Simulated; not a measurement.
# Charge state −1 of Sc_Sr in SrO (Fm-3m)

One charge state (−1) of a substitutional impurity in SrO (Fm-3m), run in a cell of 54 host atoms with 1 Sr taken out and 1 Sc put in.

Program: an electronic-structure code. Level of theory: plane-wave PAW DFT, r2SCAN; relaxation and single points of a defect supercell at fixed charge in a uniform background. Results are calculated unless marked as measured.

### Step 1. Set-up

The cell holds 54 atoms: 26 Sr, 27 O and 1 Sc. Cell: a = 10.947 Å, b = 10.947 Å, c = 10.947 Å, α = 60.0°, β = 60.0°, γ = 60.0°. It derives from SrO (space group Fm-3m). Nearest the centre at fractional (0.500, 0.500, 0.500): Sc27 at 0.00 Å, O30 at 2.58 Å, O36 at 2.58 Å, O52 at 2.58 Å, O48 at 2.58 Å, O46 at 2.58 Å, O34 at 2.58 Å, Sr11 at 3.65 Å. The cell carries charge −1.

Known beforehand: the electronic dielectric constant, 3.86, and the static one, 21.43, computed on the host (DFPT, PBEsol, on the r2SCAN cell), and a cell off the functional's own equilibrium shifts the ionic part.

The cell's shortest repeat is 10.9 Å.

### Step 2. Relaxing the atoms, r2SCAN

Each atom starts 0.05 Å or so off its site in a random direction: a symmetric start keeps its symmetry, and would miss off-centre moves and Jahn–Teller distortions. Forces are taken at one point at (¼, ¼, ¼). The cell holds 1 electron more than the neutral one, with a uniform background that keeps it neutral on the whole.

The input, qm1.relax/input.yaml:

```yaml
crystal:
  lattice:
    - [0.0, 7.74040792, 7.74040792]
    - [7.74040792, 0.0, 7.74040792]
    - [7.74040792, 7.74040792, 0.0]
  atoms:
    - { symbol: Sr, position: [0.16666667, 0.16666667, 0.16666667] }
    - { symbol: O, position: [0.0, 0.0, 0.0] }
    - { symbol: Sr, position: [0.16666667, 0.16666667, 0.5] }
    - { symbol: O, position: [0.0, 0.0, 0.33333333] }
    - { symbol: Sr, position: [0.16666667, 0.16666667, 0.83333333] }
    - { symbol: O, position: [0.0, 0.0, 0.66666667] }
    - { symbol: Sr, position: [0.16666667, 0.5, 0.16666667] }
    - { symbol: O, position: [0.0, 0.33333333, 0.0] }
    - { symbol: Sr, position: [0.16666667, 0.5, 0.5] }
    - { symbol: O, position: [0.0, 0.33333333, 0.33333333] }
    - { symbol: Sr, position: [0.16666667, 0.5, 0.83333333] }
    - { symbol: O, position: [0.0, 0.33333333, 0.66666667] }
    - { symbol: Sr, position: [0.16666667, 0.83333333, 0.16666667] }
    - { symbol: O, position: [0.0, 0.66666667, 0.0] }
    - { symbol: Sr, position: [0.16666667, 0.83333333, 0.5] }
    - { symbol: O, position: [0.0, 0.66666667, 0.33333333] }
    - { symbol: Sr, position: [0.16666667, 0.83333333, 0.83333333] }
    - { symbol: O, position: [0.0, 0.66666667, 0.66666667] }
    - { symbol: Sr, position: [0.5, 0.16666667, 0.16666667] }
    - { symbol: O, position: [0.33333333, 0.0, 0.0] }
    - { symbol: Sr, position: [0.5, 0.16666667, 0.5] }
    - { symbol: O, position: [0.33333333, 0.0, 0.33333333] }
    - { symbol: Sr, position: [0.5, 0.16666667, 0.83333333] }
    - { symbol: O, position: [0.33333333, 0.0, 0.66666667] }
    - { symbol: Sr, position: [0.5, 0.5, 0.16666667] }
    - { symbol: O, position: [0.33333333, 0.33333333, 0.0] }
    - { symbol: Sc, position: [0.5, 0.5, 0.5] }
    - { symbol: O, position: [0.33333333, 0.33333333, 0.33333333] }
    - { symbol: Sr, position: [0.5, 0.5, 0.83333333] }
    - { symbol: O, position: [0.33333333, 0.33333333, 0.66666667] }
    - { symbol: Sr, position: [0.5, 0.83333333, 0.16666667] }
    - { symbol: O, position: [0.33333333, 0.66666667, 0.0] }
    - { symbol: Sr, position: [0.5, 0.83333333, 0.5] }
    - { symbol: O, position: [0.33333333, 0.66666667, 0.33333333] }
    - { symbol: Sr, position: [0.5, 0.83333333, 0.83333333] }
    - { symbol: O, position: [0.33333333, 0.66666667, 0.66666667] }
    - { symbol: Sr, position: [0.83333333, 0.16666667, 0.16666667] }
    - { symbol: O, position: [0.66666667, 0.0, 0.0] }
    - { symbol: Sr, position: [0.83333333, 0.16666667, 0.5] }
    - { symbol: O, position: [0.66666667, 0.0, 0.33333333] }
    - { symbol: Sr, position: [0.83333333, 0.16666667, 0.83333333] }
    - { symbol: O, position: [0.66666667, 0.0, 0.66666667] }
    - { symbol: Sr, position: [0.83333333, 0.5, 0.16666667] }
    - { symbol: O, position: [0.66666667, 0.33333333, 0.0] }
    - { symbol: Sr, position: [0.83333333, 0.5, 0.5] }
    - { symbol: O, position: [0.66666667, 0.33333333, 0.33333333] }
    - { symbol: Sr, position: [0.83333333, 0.5, 0.83333333] }
    - { symbol: O, position: [0.66666667, 0.33333333, 0.66666667] }
    - { symbol: Sr, position: [0.83333333, 0.83333333, 0.16666667] }
    - { symbol: O, position: [0.66666667, 0.66666667, 0.0] }
    - { symbol: Sr, position: [0.83333333, 0.83333333, 0.5] }
    - { symbol: O, position: [0.66666667, 0.66666667, 0.33333333] }
    - { symbol: Sr, position: [0.83333333, 0.83333333, 0.83333333] }
    - { symbol: O, position: [0.66666667, 0.66666667, 0.66666667] }
  host:
    repeats: [3, 3, 3]
    atoms:
      - { symbol: Sr, position: [0.5, 0.5, 0.5] }
      - { symbol: O, position: [0.0, 0.0, 0.0] }
total_charge: -1
basis:
  ecutwfc: 500
  xc_grid: 2
hamiltonian:
  xc: r2scan
  pseudopotentials: { kind: paw, paw: { folder: soft_1 } }
kpoints:
  mp_grid: { grid: [1, 1, 1], shift: [0.25, 0.25, 0.25] }
scf:
  occupations: { method: fixed }
  max_iter: 100
output:
  forces: true
  charged_corrections:
    epsilon: 3.86
    static_epsilon: 21.43
    defect_position: [0.5, 0.5, 0.5]
relax:
  f_tol: 0.02
  max_steps: 80
  random_displacement: { amplitude: 0.05, seed: 7680 }
checkpoint:
  write: "../qm1.relax.run"
  compress: false
  write_wavefunctions: true
  write_every: 100000
```

The run is started by

```bash
$ dft run input.yaml --threads 4 --pin off --max-ram 15073MiB --backend cpu --events-out ev --progress --plain --runs-dir out
```

Numbers of over 12 decimals in the logs are rounded to 6 here.

What it wrote:

```text
[... repeated set-up lines and file paths are left out, and long positions are rounded to six places ...]
Engine: dft, x86_64-unknown-linux-gnu
Pseudopotentials: kind: paw
Pseudopotential: Sr, paw, valence charge 10, recommended cutoff 500 eV (meta_gga), soft_1/Sr.paw
Pseudopotential: O, paw, valence charge 6, recommended cutoff 500 eV (meta_gga), soft_1/O.paw
Pseudopotential: Sc, paw, valence charge 11, recommended cutoff 500 eV (meta_gga), soft_1/Sc.paw
Functional definition: r2SCAN
  parameter k0 = 0.174
  parameter k1 = 0.065
  parameter a1 = 4.9479
  exchange = r2scan_x(k0 = k0, k1 = k1, a1 = a1)
  correlation = r2scan_c
Crystal: 54 atoms, lattice volume = 927.516 Å³
Basis set: ecut = 500 eV, 23505 PW (Γ), exchange–correlation on 160×160×160 points (8 copies of the dense FFT grid, shifted against one another)
Bands: 271, of which v1, the nominal top of the filled ones, is band 217 counted from 1 (216 counted from 0)
Symmetry: 1 space group operations
k-points: 1
Non-local potential: Sr, projectors of the file, l = 0: 3, l = 1: 2, l = 2: 2
Non-local potential: O, projectors of the file, l = 0: 2, l = 1: 2, l = 2: 1
Non-local potential: Sc, projectors of the file, l = 0: 3, l = 1: 2, l = 2: 3, l = 3: 1
PAW form: soft (Blöchl's): semilocal exchange-correlation on the pseudo side does not see the compensation charge
PAW frozen core: Sr, regenerated for the run's functional (the file was generated under x = pbe(κ = 0.804, μ = 0.219515), c = pbe(β = 0.066725))
PAW frozen core: O, regenerated for the run's functional (the file was generated under x = pbe(κ = 0.804, μ = 0.219515), c = pbe(β = 0.066725))
PAW frozen core: Sc, regenerated for the run's functional (the file was generated under x = pbe(κ = 0.804, μ = 0.219515), c = pbe(β = 0.066725))
PAW one-centre angular grid: Sr, 302 points (default); XC on 160 Gauss nodes
PAW one-centre angular grid: O, 302 points (default); XC on 160 Gauss nodes
PAW one-centre angular grid: Sc, 590 points (default); XC on 224 Gauss nodes
Initial density: superposition of atomic densities (chi_scale 0.1, normalization cell, long waves kept (reshape's long-wave potential 0.10 eV rms))
Initial wavefunctions: pseudopotential atomic-orbital guess
Functional: x = r2scan, c = r2scan; τ floored in thin density (d = 2e-4 eV/Å³)
SCF iter   1: F=—  HF=-110004.891092 eV  |F-HF|=—  |Δ(HF+E_count)|=         —  Δρ=7.90e-2  dr2=5.14e1  dr2_τ=1.95e0  ethr=3.10e-3  ⟨swp⟩=14.0  Hψ=1594  notcnv=0  defer=52
preconditioner: auto → Resta (q_TF=auto, 2.404 Å⁻¹)  ε∞=3.3  [insulator: Δε(μ)=0.022 eV  Ē_g=15.681 eV  n_scr=228 (ndim 8)  ℏωp=23.6 eV  f_vac=0.000  ε∞_Penn≈3.3]
SCF iter   2: F=—  HF=-110002.240351 eV  |F-HF|=—  |Δ(HF+E_count)|=    2.65e0  Δρ=3.49e-2  dr2=1.42e1  dr2_τ=1.77e0  ethr=3.10e-3  ⟨swp⟩=8.0  Hψ=871  notcnv=0  defer=51
SCF iter   3: F=—  HF=-110001.736638 eV  |F-HF|=—  |Δ(HF+E_count)|=   5.04e-1  Δρ=1.74e-2  dr2=4.71e0  dr2_τ=1.54e-1  ethr=3.10e-3  ⟨swp⟩=7.0  Hψ=542  notcnv=0  defer=52
SCF iter   4: F=—  HF=-110002.891366 eV  |F-HF|=—  |Δ(HF+E_count)|=    1.15e0  Δρ=2.12e-2  dr2=6.82e0  dr2_τ=2.90e-1  ethr=1.09e-3  ⟨swp⟩=8.0  Hψ=536  notcnv=0  defer=52
SCF iter   5: F=—  HF=-110002.534432 eV  |F-HF|=—  |Δ(HF+E_count)|=   3.57e-1  Δρ=7.78e-3  dr2=9.62e-1  dr2_τ=1.40e-2  ethr=1.09e-3  ⟨swp⟩=6.0  Hψ=816  notcnv=0  defer=49
SCF iter   6: F=—  HF=-110002.516213 eV  |F-HF|=—  |Δ(HF+E_count)|=   1.82e-2  Δρ=2.31e-3  dr2=4.55e-2  dr2_τ=4.24e-3  ethr=2.22e-4  ⟨swp⟩=5.0  Hψ=808  notcnv=0  defer=51
SCF iter   7: F=—  HF=-110002.514291 eV  |F-HF|=—  |Δ(HF+E_count)|=   1.92e-3  Δρ=1.22e-3  dr2=2.30e-2  dr2_τ=6.56e-4  ethr=1.05e-5  ⟨swp⟩=4.0  Hψ=323  notcnv=0  defer=52
SCF iter   8: F=—  HF=-110002.513518 eV  |F-HF|=—  |Δ(HF+E_count)|=   7.73e-4  Δρ=2.30e-4  dr2=5.22e-4  dr2_τ=4.78e-5  ethr=5.30e-6  ⟨swp⟩=4.0  Hψ=298  notcnv=0  defer=52
SCF iter   9: F=—  HF=-110002.515469 eV  |F-HF|=—  |Δ(HF+E_count)|=   1.95e-3  Δρ=2.98e-4  dr2=8.09e-4  dr2_τ=2.89e-5  ethr=1.20e-7  ⟨swp⟩=4.0  Hψ=448  notcnv=0  defer=52
SCF iter  10: F=—  HF=-110002.515470 eV  |F-HF|=—  |Δ(HF+E_count)|=   1.71e-6  Δρ=1.03e-4  dr2=9.64e-5  dr2_τ=5.08e-6  ethr=1.20e-7  ⟨swp⟩=4.0  Hψ=445  notcnv=0  defer=52
SCF iter  11: F=—  HF=-110002.515485 eV  |F-HF|=—  |Δ(HF+E_count)|=   1.42e-5  Δρ=1.52e-4  dr2=1.85e-4  dr2_τ=6.99e-6  ethr=2.22e-8  ⟨swp⟩=4.0  Hψ=445  notcnv=0  defer=52
SCF iter  12: F=—  HF=-110002.515480 eV  |F-HF|=—  |Δ(HF+E_count)|=   4.38e-6  Δρ=3.52e-5  dr2=1.05e-5  dr2_τ=5.09e-7  ethr=2.22e-8  ⟨swp⟩=4.0  Hψ=445  notcnv=0  defer=52
SCF iter  13: F=-110002.515480 eV  HF=-110002.515481 eV  |F-HF|=1.14e-6  |Δ(HF+E_count)|=   7.36e-7  Δρ=2.08e-5  dr2=2.92e-6  dr2_τ=2.56e-7  ethr=2.30e-9  ⟨swp⟩=8.0  Hψ=795  notcnv=0
SCF 1 converged in 13 iterations: F = -110002.515480 eV  dr2 = 2.92e-6
  greatest PAW one-centre occupation: 0.997 electrons in one spin orbital (limit 2), on the Sc atom at site 26 (counted from 0), in its partial waves of l = 0
relax step   1: F+E_penalty+E_count = -110002.51547979 eV  Δ(F+E_penalty+E_count) = +0.000e0 eV  max|allowed force component| = 9.311e-1 eV/Å  Δτ_max = 0.0000 Å  (13 SCF iters, dr2 threshold 1.00e-5 eV, accepted)
[... the SCF cycles and remarks between the steps are left out from here to the last step ...]
relax step   2: F+E_penalty+E_count = -110003.05566021 eV  Δ(F+E_penalty+E_count) = -5.402e-1 eV  max|allowed force component| = 8.162e-1 eV/Å  Δτ_max = 0.1949 Å  (8 SCF iters, dr2 threshold 5.42e-5 eV, accepted)
relax step   3: F+E_penalty+E_count = -110003.55506044 eV  Δ(F+E_penalty+E_count) = -4.994e-1 eV  max|allowed force component| = 4.562e-1 eV/Å  Δτ_max = 0.0816 Å  (8 SCF iters, dr2 threshold 4.16e-5 eV, accepted)
relax step   4: F+E_penalty+E_count = -110003.74602178 eV  Δ(F+E_penalty+E_count) = -1.910e-1 eV  max|allowed force component| = 2.895e-1 eV/Å  Δτ_max = 0.1068 Å  (7 SCF iters, dr2 threshold 6.50e-5 eV, accepted)
relax step   5: F+E_penalty+E_count = -110003.77420452 eV  Δ(F+E_penalty+E_count) = -2.818e-2 eV  max|allowed force component| = 2.552e-1 eV/Å  Δτ_max = 0.0603 Å  (6 SCF iters, dr2 threshold 2.62e-5 eV, accepted)
relax step   6: F+E_penalty+E_count = -110003.76245443 eV  Δ(F+E_penalty+E_count) = +1.175e-2 eV  max|allowed force component| = 2.100e-1 eV/Å  Δτ_max = 0.0762 Å  (6 SCF iters, dr2 threshold 2.62e-5 eV, rejected (line search))
relax step   7: F+E_penalty+E_count = -110003.79777397 eV  Δ(F+E_penalty+E_count) = -2.357e-2 eV  max|allowed force component| = 1.099e-1 eV/Å  Δτ_max = 0.0378 Å  (8 SCF iters, accepted)
relax step   8: F+E_penalty+E_count = -110003.80501898 eV  Δ(F+E_penalty+E_count) = -7.245e-3 eV  max|allowed force component| = 5.996e-2 eV/Å  Δτ_max = 0.0566 Å  (7 SCF iters, dr2 threshold 2.24e-6 eV, accepted)
relax step   9: F+E_penalty+E_count = -110003.79695488 eV  Δ(F+E_penalty+E_count) = +8.064e-3 eV  max|allowed force component| = 1.049e-1 eV/Å  Δτ_max = 0.0223 Å  (7 SCF iters, dr2 threshold 6.67e-7 eV, rejected (line search))
relax step  10: F+E_penalty+E_count = -110003.80980155 eV  Δ(F+E_penalty+E_count) = -4.783e-3 eV  max|allowed force component| = 2.368e-2 eV/Å  Δτ_max = 0.0108 Å  (8 SCF iters, accepted)
relax step  11: F+E_penalty+E_count = -110003.81029744 eV  Δ(F+E_penalty+E_count) = -4.959e-4 eV  max|allowed force component| = 1.100e-2 eV/Å  Δτ_max = 0.0072 Å  (7 SCF iters, accepted)
SCF iter   1: F=—  HF=-110003.808421 eV  |F-HF|=—  |Δ(HF+E_count)|=         —  Δρ=7.17e-4  dr2=6.07e-3  dr2_τ=1.94e-2  ethr=1.00e-5  ⟨swp⟩=6.0  Hψ=465  notcnv=0  defer=52
SCF iter   2: F=—  HF=-110003.808956 eV  |F-HF|=—  |Δ(HF+E_count)|=   5.35e-4  Δρ=3.12e-4  dr2=1.10e-3  dr2_τ=5.59e-5  ethr=1.40e-6  ⟨swp⟩=2.0  Hψ=481  notcnv=0  defer=52
SCF iter   3: F=—  HF=-110003.809026 eV  |F-HF|=—  |Δ(HF+E_count)|=   7.05e-5  Δρ=1.48e-4  dr2=2.35e-4  dr2_τ=2.55e-5  ethr=2.54e-7  ⟨swp⟩=2.0  Hψ=443  notcnv=0  defer=52
SCF iter   4: F=—  HF=-110003.809019 eV  |F-HF|=—  |Δ(HF+E_count)|=   7.18e-6  Δρ=4.62e-5  dr2=2.18e-5  dr2_τ=1.58e-6  ethr=5.42e-8  ⟨swp⟩=2.0  Hψ=443  notcnv=0  defer=52
SCF iter   5: F=—  HF=-110003.810759 eV  |F-HF|=—  |Δ(HF+E_count)|=   1.74e-3  Δρ=1.97e-5  dr2=4.23e-6  dr2_τ=4.25e-7  ethr=5.02e-9  ⟨swp⟩=2.0  Hψ=443  notcnv=0  defer=45
SCF iter   6: F=—  HF=-110003.810759 eV  |F-HF|=—  |Δ(HF+E_count)|=   1.67e-7  Δρ=8.80e-6  dr2=5.94e-7  dr2_τ=7.93e-8  ethr=9.75e-10  ⟨swp⟩=2.0  Hψ=443  notcnv=0  defer=45
SCF iter   7: F=-110003.810759 eV  HF=-110003.810759 eV  |F-HF|=2.34e-9  |Δ(HF+E_count)|=   5.70e-9  Δρ=3.16e-6  dr2=5.93e-8  dr2_τ=7.39e-9  ethr=2.30e-11  ⟨swp⟩=6.0  Hψ=979  notcnv=0
SCF 12 converged in 7 iterations: F = -110003.810759 eV  dr2 = 5.93e-8
relax step  12: F+E_penalty+E_count = -110003.81075885 eV  Δ(F+E_penalty+E_count) = -4.614e-4 eV  max|allowed force component| = 1.272e-2 eV/Å  Δτ_max = 0.0109 Å  (7 SCF iters, accepted)
NSCF: frozen V_eff on 1 k-points
the band table was solved once a step of the walk had ended and its energy, with any forces and stress, was formed, with the checks that follow a solve (1446 applications of the Hamiltonian). They found nothing against the state; [...]
iter 1 solved again at ethr=1.36e-11 eV; its pass at ethr=3.10e-3 eV (dr2=5.91e-8 eV) is discarded
SCF iter   1: F=—  HF=-110003.810759 eV  |F-HF|=—  |Δ(HF+E_count)|=         —  Δρ=3.16e-6  dr2=5.92e-8  dr2_τ=7.39e-9  ethr=1.36e-11  ⟨swp⟩=1.0  Hψ=753  notcnv=0
SCF iter   2: F=-110003.810759 eV  HF=-110003.810759 eV  |F-HF|=6.34e-9  |Δ(HF+E_count)|=   1.09e-8  Δρ=1.72e-6  dr2=1.60e-8  dr2_τ=2.19e-9  ethr=1.36e-11  ⟨swp⟩=4.0  Hψ=749  notcnv=0
SCF 13 converged in 2 iterations: F = -110003.810759 eV  dr2 = 1.60e-8
NSCF: frozen V_eff on 1 k-points
the band table was solved once a step of the walk had ended and its energy, with any forces and stress, was formed, with the checks that follow a solve (954 applications of the Hamiltonian). They found nothing against the state; [...]
SCF converged after 2 iterations
Free energy (F): -110003.810759 eV
Harris-Foulkes:  -110003.810759 eV  (|F-HF|=6.34e-9)
Internal energy: -110003.810759 eV  (E = F + TS)
E sigma→0 (E₀):  -110003.810759 eV
Fermi energy:    11.563795 eV
--- Per-component energies (eV) ---
  E_band       = -2054.608346
  E_kinetic    = 10928.191993
  E_local      = -24442.163172  (includes V_loc(G=0)·N_el)
  E_nonlocal   = 7576.351198
  E_hartree    = 6682.001840
  E_xc         = -6349.536033
  E_vxc        = -7397.423949  (∫ρ·V_xc dr)
  E_paw        = -75944.754090  (= ΣΔE_a)
  E_vpaw       = -2509.320568  (= ΣTr[D̂ρ^β])
  E_aug_tail   = 0.007361  (compensation charges beyond the density's cutoff)
  E_vtau       = 425.745526  (kinetic-family band-sum trace: ∫τ·v_τ [+ j·A + Jᵃ·Aᵃ] dr)
  E_ewald      = -28449.012012
  E_core_change = -4.897843  (= ΣΔE_core)
  E_smearing   = -0.000000  (= −TS)
  E_closure    = 0.000000  (closes the sum)
  E_deformation_potential = -18.443174  (in the stress; not in F)
  Σ components = -110003.810759   (vs F -110003.810759, Δ=0.00e0)
--- Forces (eV/Å), atoms counted from 1 ---
  atom   1  Sr    -0.00021027    -0.00284393    -0.00600502
  atom   2  O      0.00051860    -0.00082408     0.00062755
  [... 6 atoms left out ...]
  atom   9  Sr    -0.00279411     0.01258087    -0.00231909
  [... 1 atom left out ...]
  atom  11  Sr     0.00016118     0.00137758    -0.00180579
  [... 3 atoms left out ...]
  atom  15  Sr    -0.00167342     0.00243055    -0.00202508
  [... 11 atoms left out ...]
  atom  27  Sc    -0.00015197    -0.00115201     0.00347261
  [... 2 atoms left out ...]
  atom  30  O     -0.00236141     0.00070152     0.00124318
  [... 3 atoms left out ...]
  atom  34  O      0.00231505    -0.00376214     0.00025689
  [... 1 atom left out ...]
  atom  36  O     -0.00139418    -0.00145162     0.00213959
  [... 9 atoms left out ...]
  atom  46  O     -0.00491966     0.00448990    -0.00296511
  [... 1 atom left out ...]
  atom  48  O     -0.00733255     0.00371047    -0.00074911
  [... 3 atoms left out ...]
  atom  52  O      0.00358435    -0.00026969     0.00079620
  [... 2 atoms left out ...]
  max |Σ_I F_I| component: 7.82e-3 eV/Å
--- Charged-cell corrections in eV (Makov–Payne, q = -1.000 e, ε = 21.430) ---
  F (periodic)     = -110003.810759  (uncorrected; the corrections below are reported, never added to it)
  E_corr1          = +0.099502  (monopole, q²α_M/2εL)
  F Makov-Payne    = -110003.711257  (F + E_corr1; no measured alignment; for a localised charge, not one spread in a band: unchecked)
  no potential alignment in this run, which stands beside a crystal: run the host's input off dft write-host-input, and read the two finished runs by dft place-levels (neither reads a slab, a wire or a sheet, whose cell leaves a vacuum)
--- Band table (eV) ---
  k-point 0: bands = ["-41.8826", "-26.0754", "-26.0317", "-26.0244", [... 263 left out ...] "15.2460", "15.3242", "15.5101", "15.5218"]
--- Relaxed structure (12 steps of the walk, 10 accepted, 0 SCFs on fresh bases) ---
  F+E_penalty+E_count = -110003.81075885 eV   max|allowed force component| = 1.272e-2 eV/Å
  atoms:
    - { symbol: Sr, position: [0.167352, 0.166428, 0.167035] }
    - { symbol: O, position: [0.000556, -0.000496, 0.000172] }
    [... 6 atoms left out ...]
    - { symbol: Sr, position: [0.169704, 0.501495, 0.499303] }
    [... 1 atom left out ...]
    - { symbol: Sr, position: [0.170212, 0.499643, 0.830377] }
    [... 3 atoms left out ...]
    - { symbol: Sr, position: [0.170618, 0.829602, 0.500099] }
    [... 11 atoms left out ...]
    - { symbol: Sc, position: [0.500547, 0.499488, 0.500221] }
    [... 2 atoms left out ...]
    - { symbol: O, position: [0.351792, 0.352605, 0.647801] }
    [... 3 atoms left out ...]
    - { symbol: O, position: [0.354084, 0.646351, 0.352158] }
    [... 1 atom left out ...]
    - { symbol: O, position: [0.353084, 0.646342, 0.648838] }
    [... 9 atoms left out ...]
    - { symbol: O, position: [0.647469, 0.351602, 0.353461] }
    [... 1 atom left out ...]
    - { symbol: O, position: [0.648291, 0.352897, 0.646694] }
    [... 3 atoms left out ...]
    - { symbol: O, position: [0.647542, 0.647951, 0.352773] }
    [... 2 atoms left out ...]
```

The job ended after 1.7 min (4 threads of Intel Xeon 6975P-C (Granite Rapids), shared host; peak memory 2.4 GiB).

Relaxation path:

| step | energy less that of the first step (eV) | largest force component (eV/Å) |
| --- | --- | --- |
| 1 | 0.0000 | 0.9311 |
| 2 | -0.5402 | 0.8162 |
| 3 | -1.0396 | 0.4562 |
| 4 | -1.2305 | 0.2895 |
| 5 | -1.2587 | 0.2552 |
| 6 | -1.2470 | 0.2100 |
| 7 | -1.2823 | 0.1099 |
| 8 | -1.2895 | 0.0600 |
| 9 | -1.2815 | 0.1049 |
| 10 | -1.2943 | 0.0237 |
| 11 | -1.2948 | 0.0110 |
| 12 | -1.2953 | 0.0127 |

Relaxation steps 6, 9 were tried and not accepted.

The atoms that moved most (Å, from the sites as typed, ahead of the random displacement, the mean shift of all atoms taken out):

```
atom      dx      dy      dz  length
 O48  -0.001  -0.302   0.009   0.302
 O34  -0.010   0.301   0.003   0.301
 O46   0.299   0.002  -0.008   0.299
 O36  -0.293   0.009  -0.005   0.294
 O52   0.007  -0.003  -0.293   0.293
 O30   0.005  -0.009   0.292   0.292
Sr21   0.035   0.010   0.015   0.039
Sr25   0.015   0.035   0.007   0.038
```

The largest force component ends at 0.0127 eV/Å, within the tolerance of 0.02 eV/Å. The energy fell by 1.30 eV, counted from the randomly displaced start.

Neighbours of Sc27 at the end:

```
atom  distance (Å)
 O48         2.277
 O34         2.280
 O46         2.281
 O52         2.287
 O36         2.287
 O30         2.288
Sr23         3.612
Sr43         3.612
Sr15         3.613
Sr21         3.614
Sr39         3.614
Sr25         3.614
Sr29         3.615
Sr45         3.615
Sr11         3.615
Sr31         3.615
```

(Continued in part 2 of 2.)

[Logs are printed without paths, hosts, clocks, repeated set-up lines and the standing remarks that a program may print on its own settings, such as how far it seeks lower states.]

[Hosts, paths, dates, database ids (printed as entryN), source tags and the programs' standing remarks are cut or masked in the printed files.]

[A defect's name tells the site on which it was built; relaxed atoms can leave that site.]

[For some hosts the program warned that the k-mesh of the response run may be too coarse for force constants and the static dielectric constant; such warnings are not shown here.]
